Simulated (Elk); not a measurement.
# HRh: energy against a fixed spin moment, part 2 of 2

How stiff is the moment of HRh, and are there other minima?

Elk 11.2.3 (patched build); LDA (Perdew-Wang); all-electron APW+lo, Dirac cores, scalar-relativistic bands.

So far. Step 2 (The free run): After 34 cycles the seed has died away: no moment is left. Step 3 (Moment fixed at 0 μB): Its energy is that of the free run within the threshold.

**4. Moment fixed at 0.1 μB**

File elk.in:

```
tasks
  1

xctype
  3

rgkmax
  7.0

nempty
  14

swidth
  0.005

reducebf
  0.5

epsengy
  1e-05

maxscl
  120

lmaxi
  2

spinpol
  .true.

fsmtype
  1

momfix
  0.000000 0.000000 -0.100000

taufsm
  0.01

sppath
  './'

avec
  0.00000000000 3.80303391820 3.80303391820
  3.80303391820 0.00000000000 3.80303391820
  3.80303391820 3.80303391820 0.00000000000

atoms
  2
  'H.in'
  1
  0.5000000000 0.5000000000 0.5000000000   0.000000 0.000000 0.000000
  'Rh.in'
  1
  0.0000000000 0.0000000000 0.0000000000   0.000000 0.000000 -0.000075

ngridk
  10 10 10
```

On the command line:

```bash
> OMP_NUM_THREADS=2 elk
```

Numbers of over 12 decimals in the logs are rounded to 6 here.

Log:

```text
┌─────────────────────────┐
│ Elk code version 11.2.3 │
└─────────────────────────┘

All units are atomic (Hartree, Bohr, etc.)

┌──────────────────────────────────────────┐
│ Ground-state run resuming from STATE.OUT │
└──────────────────────────────────────────┘

Lattice vectors :
   0.000000000       3.803033918       3.803033918
   3.803033918       0.000000000       3.803033918
   3.803033918       3.803033918       0.000000000

Species : 1 (H)
 muffin-tin radius :    1.313561871
[...]
total calculated charge     :    45.99982202
 total charge                :    46.00000000
 error                       :   0.1779770783E-03

Moments :
 interstitial                :  -0.6790373153E-03
 muffin-tins
  species : 1 (H)
   atom 1                    :   0.5352105596E-03
  species : 2 (Rh)
   atom 1                    :  -0.9980219394E-01
 total in muffin-tins        :  -0.9926698338E-01
 total moment                :  -0.9994602069E-01

FSM global effective field   :   0.4171895751E-03

┌──────────────────────────────┐
│ Self-consistent loop stopped │
└──────────────────────────────┘

Wrote STATE.OUT

[key lines of the parts left out:]
total energy                :     -4781.2838943318
```

It took 45 s on 2 threads of Intel Xeon Platinum 8375C at 2.90GHz (Ice Lake), shared host; peak memory 0.07 GiB; 86 s of CPU time.

Read from the output:

```
magnetization : -0.09995 μB
```

It lies 0.581 meV a cell above the free run.

**5. Moment fixed at 0.6 μB**

elk.in: that of step 4 with these lines changed.

```diff
@@ -34,3 +34,3 @@
 momfix
-  0.000000 0.000000 -0.100000
+  0.000000 0.000000 -0.600000
```

On the command line:

```bash
> OMP_NUM_THREADS=2 elk
```

Log:

```text
┌─────────────────────────┐
│ Elk code version 11.2.3 │
└─────────────────────────┘

All units are atomic (Hartree, Bohr, etc.)

┌──────────────────────────────────────────┐
│ Ground-state run resuming from STATE.OUT │
└──────────────────────────────────────────┘

Lattice vectors :
   0.000000000       3.803033918       3.803033918
   3.803033918       0.000000000       3.803033918
   3.803033918       3.803033918       0.000000000

Species : 1 (H)
 muffin-tin radius :    1.313561871
[...]
total in muffin-tins        :    44.38668049
 total calculated charge     :    45.99982463
 total charge                :    46.00000000
 error                       :   0.1753669940E-03

Moments :
 interstitial                :  -0.4514348702E-02
 muffin-tins
  species : 1 (H)
   atom 1                    :   0.2773977925E-02
  species : 2 (Rh)
   atom 1                    :  -0.5982536439
 total in muffin-tins        :  -0.5954796660
 total moment                :  -0.5999940147

FSM global effective field   :   0.3851722535E-02

┌──────────────────────────────┐
│ Self-consistent loop stopped │
└──────────────────────────────┘

Wrote STATE.OUT

[key lines of the parts left out:]
total energy                :     -4781.2829829137
```

Elapsed: 49 s, on 2 threads; peak memory 0.07 GiB.

This step gave:

* magnetization: -0.6000 μB

It lies 25.4 meV a cell above the free run.

**6. Another try**

An input with a fault is tried, to see how the program answers.

File elk.in:

```
tasks
  0

xctype
  3

rgkmax
  7.0

nempty
  14

swidth
  0.005

reducebf
  0.5

epsengy
  1e-05

maxscl
  60

lmaxi
  2

spinpol
  .true.

sppath
  './'

avec
  0.00000000000 3.80303391820 3.80303391820
  3.80303391820 0.00000000000 3.80303391820
  3.80303391820 3.80303391820 0.00000000000

atoms
  2
  'H.in'
  1
  0.5000000000 0.5000000000 0.5000000000   0.000000 0.000000 0.000000
  'Rh.in'
  1
  0.0000000000 0.0000000000 0.0000000000   0.000000 0.000000 -0.075000

ngridk
  1 1 1
```

On the command line:

```bash
> OMP_NUM_THREADS=2 elk
```

Log:

```text
┌─────────────────────────┐
│ Elk code version 11.2.3 │
└─────────────────────────┘

All units are atomic (Hartree, Bohr, etc.)

┌─────────────────────────────────────────────────┐
│ Ground-state run starting from atomic densities │
└─────────────────────────────────────────────────┘

Lattice vectors :
   0.000000000       3.803033918       3.803033918
   3.803033918       0.000000000       3.803033918
   3.803033918       3.803033918       0.000000000

Species : 1 (H)
 parameters loaded from : H.in
 name : hydrogen
 nuclear charge    :   -1.000000000
 electronic charge :    1.000000000
 atomic mass :    1837.362221
 muffin-tin radius :    1.313561871
 number of radial points in muffin-tin :    197
 inner part over the whole radius :   0.9587629475E-02
 number on inner part of muffin-tin    :    129
 approximate nuclear radius :   0.2766748019E-04
 number of mesh points to nuclear radius :     39
 atomic positions (lattice), magnetic fields (Cartesian) :
  1 :   0.00000000  0.00000000  0.00000000    0.00000000  0.00000000  0.00000000

Species : 2 (Rh)
 parameters loaded from : Rh.in
 name : rhodium
 nuclear charge    :   -45.00000000
 electronic charge :    45.00000000
 atomic mass :    187585.2511
 muffin-tin radius :    2.439472047
 number of radial points in muffin-tin :    597
 inner part over the whole radius :   0.9849430418E-02
 number on inner part of muffin-tin    :    424
 approximate nuclear radius :   0.8524867730E-04
 number of mesh points to nuclear radius :    213
 atomic positions (lattice), magnetic fields (Cartesian) :
  1 :   0.50000000  0.50000000  0.50000000    0.00000000  0.00000000 -0.07500000

Total number of atoms per unit cell :    2
Total muffin-tin volume :    70.30396307
 ratio of muffin-tin to unit cell volume :   0.6390858693

Spin treatment :
 spin-polarised
 global magnetic field (Cartesian) :    0.000000000       0.000000000       0.000000000
 collinear magnetisation in z-direction

Number of Bravais lattice symmetries :   48
Number of crystal symmetries         :   48
Crystal has inversion symmetry
Real symmetric eigensolver will be used

k-point grid :      1     1     1
k-point offset :    0.000000000       0.000000000       0.000000000
k-point set is reduced with full crystal symmetry group
Total number of k-points :        1

Muffin-tin radius times maximum |G+k| :    7.000000000
 using average radius
Maximum |G+k| for APW functions       :    3.730315341
Maximum (1/2)|G+k|²                   :    6.957626271
Maximum |G| for potential and density :    12.00000000
Constant for pseudocharge density :    7
 order of it for each species :   12  14
 order of it for pair densities of each species (exact exchange by exxq0 0: 14) :    4  14
Radial integration step length :    1

G-vector grid sizes :     21    21    21
Number of G-vectors :     3215

Maximum angular momentum used for
 APW functions            :    8
 outer part of muffin-tin :    6
 inner part of muffin-tin :    2

Number of empty states         :     28
Total number of valence states :     76
Total number of core states    :     28

Third-order local-orbitals added for an l without core states : T
Total number of local-orbitals :     26

Exchange-correlation functional :      3     0     0
 Perdew-Wang/Ceperley-Alder, Phys. Rev. B 45, 13244 (1992)
 gradient requirement :    0
 local density approximation (LDA)

Smearing type :    3
 Fermi-Dirac
Smearing width :   0.5000000000E-02
Effective electronic temperature (K) :    1578.875124

Mixing type :    3
 Broyden mixing, J. Phys. A: Math. Gen. 17, L317 (1984)

Kohn-Sham potential initialised from atomic data

┌──────────────────────────────┐
│ Self-consistent loop started │
└──────────────────────────────┘

[... earlier loops left out ...]

┌──────────────────┐
│ Loop number : 16 │
└──────────────────┘

Energies :
 Fermi                       :     0.380273
 sum of occupied eigenvalues :     -2848.7185940780
 electron kinetic            :      4982.3155610227
 core electron kinetic       :      4829.4325832093
 Coulomb                     :     -9628.9696247550
 Coulomb potential           :     -7652.2933118950
 nuclear-nuclear             :     -617.07344312755
 electron-nuclear            :     -10389.215079363
 Hartree                     :      1377.3188977352
 Madelung                    :     -5802.8229688075
 xc potential                :     -178.67269490766
 xc effective B-field        :    -0.68148298260705E-01
 external B-field            :      0.000000
 exchange                    :     -130.52838906041
 correlation                 :     -4.296548
 electron entropic           :    -0.26277981203912E-03
 total energy                :     -4781.4792640238
 (external B-field energy excluded from total)

Density of states at Fermi energy :    1.337942285
 (states/Hartree/unit cell)

Estimated indirect band gap :   0.6749815605E-01
 from k-point 1 to k-point 1
Estimated direct band gap   :   0.6749815605E-01
 at k-point 1

Charges :
 core                        :    28.00000000
 valence                     :    18.00000000
 interstitial                :    1.489289327
 muffin-tins (core leakage)
  species : 1 (H)
   atom 1                    :   0.5669426333     (   0.000000000    )
  species : 2 (Rh)
   atom 1                    :    43.94376804     ( -0.5171632889E-05)
 total in muffin-tins        :    44.51071067
 total calculated charge     :    46.00054056
 total charge                :    46.00000000
 error                       :   0.5405636471E-03

Moments :
 interstitial                :   0.8259421339E-01
 muffin-tins
  species : 1 (H)
   atom 1                    :   0.4460640013E-02
  species : 2 (Rh)
   atom 1                    :    1.910112510
 total in muffin-tins        :    1.914573150
 total moment                :    1.997167364

┌──────────────────────────────┐
│ Self-consistent loop stopped │
└──────────────────────────────┘

Wrote STATE.OUT
```

Wall time 2.7 s (2 threads); peak memory 0.07 GiB.

The run converged, but its input is faulty, so its numbers are not to be trusted.

The fault in the input: one k-point for a small cell.

The largest moment is 1.91 μB against 0 μB in the first run, and the free energy lies -5.32 eV from it.

A single point can't sample the zone of a small cell; the mesh must follow the cell's size.

**7. All moments**

In all 7 moments were held (0, 0.1, 0.2, 0.3, 0.4, 0.5, 0.6 μB), each run going on from a saved state. The curve holds those that converged and the free run; sizes are given without sign.

The energy over the lowest by total spin moment:

```
total spin moment (μB a cell)  energy over the lowest (meV a cell)
                        0.000                              0.00271
                        0.100                                0.581
                        0.200                                 2.34
                        0.300                                 5.41
                        0.400                                 9.99
                        0.500                                 16.4
                        0.600                                 25.4
```

Slope dE/dM read from the holding field against total spin moment:

```
total spin moment (μB a cell)  slope dE/dM read from the holding field (meV/μB)
                        0.000                                           -0.0232
                        0.100                                              11.4
                        0.200                                              23.7
                        0.300                                              37.7
                        0.400                                              54.7
                        0.500                                              76.2
                        0.600                                               105
```

**8. What came out**

| Quantity | Value |
| --- | --- |
| lowest point | zero moment |
| E/M² at 0.20 μB | 58 meV/μB² |

**Reading.** The minimum lies at zero moment: the crystal stays non-magnetic, and the energy has risen by 25.4 meV at 0.600 μB. No other minimum shows on the points computed. The field's energy is not in the curve.

[Logs and program files are shortened in this print: banners, set-up blocks, solver, clock and traceback lines can be left out without a mark of their own.]

[Logs are printed without paths, hosts, clocks, repeated set-up lines and the standing remarks that a program may print on its own settings, such as how far it seeks lower states.]

[Hosts, paths, dates, database ids (printed as entryN), source tags and the programs' standing remarks are cut or masked in the printed files.]

[Where a cell is said to come from a database of computed structures, the database is the Materials Project.]
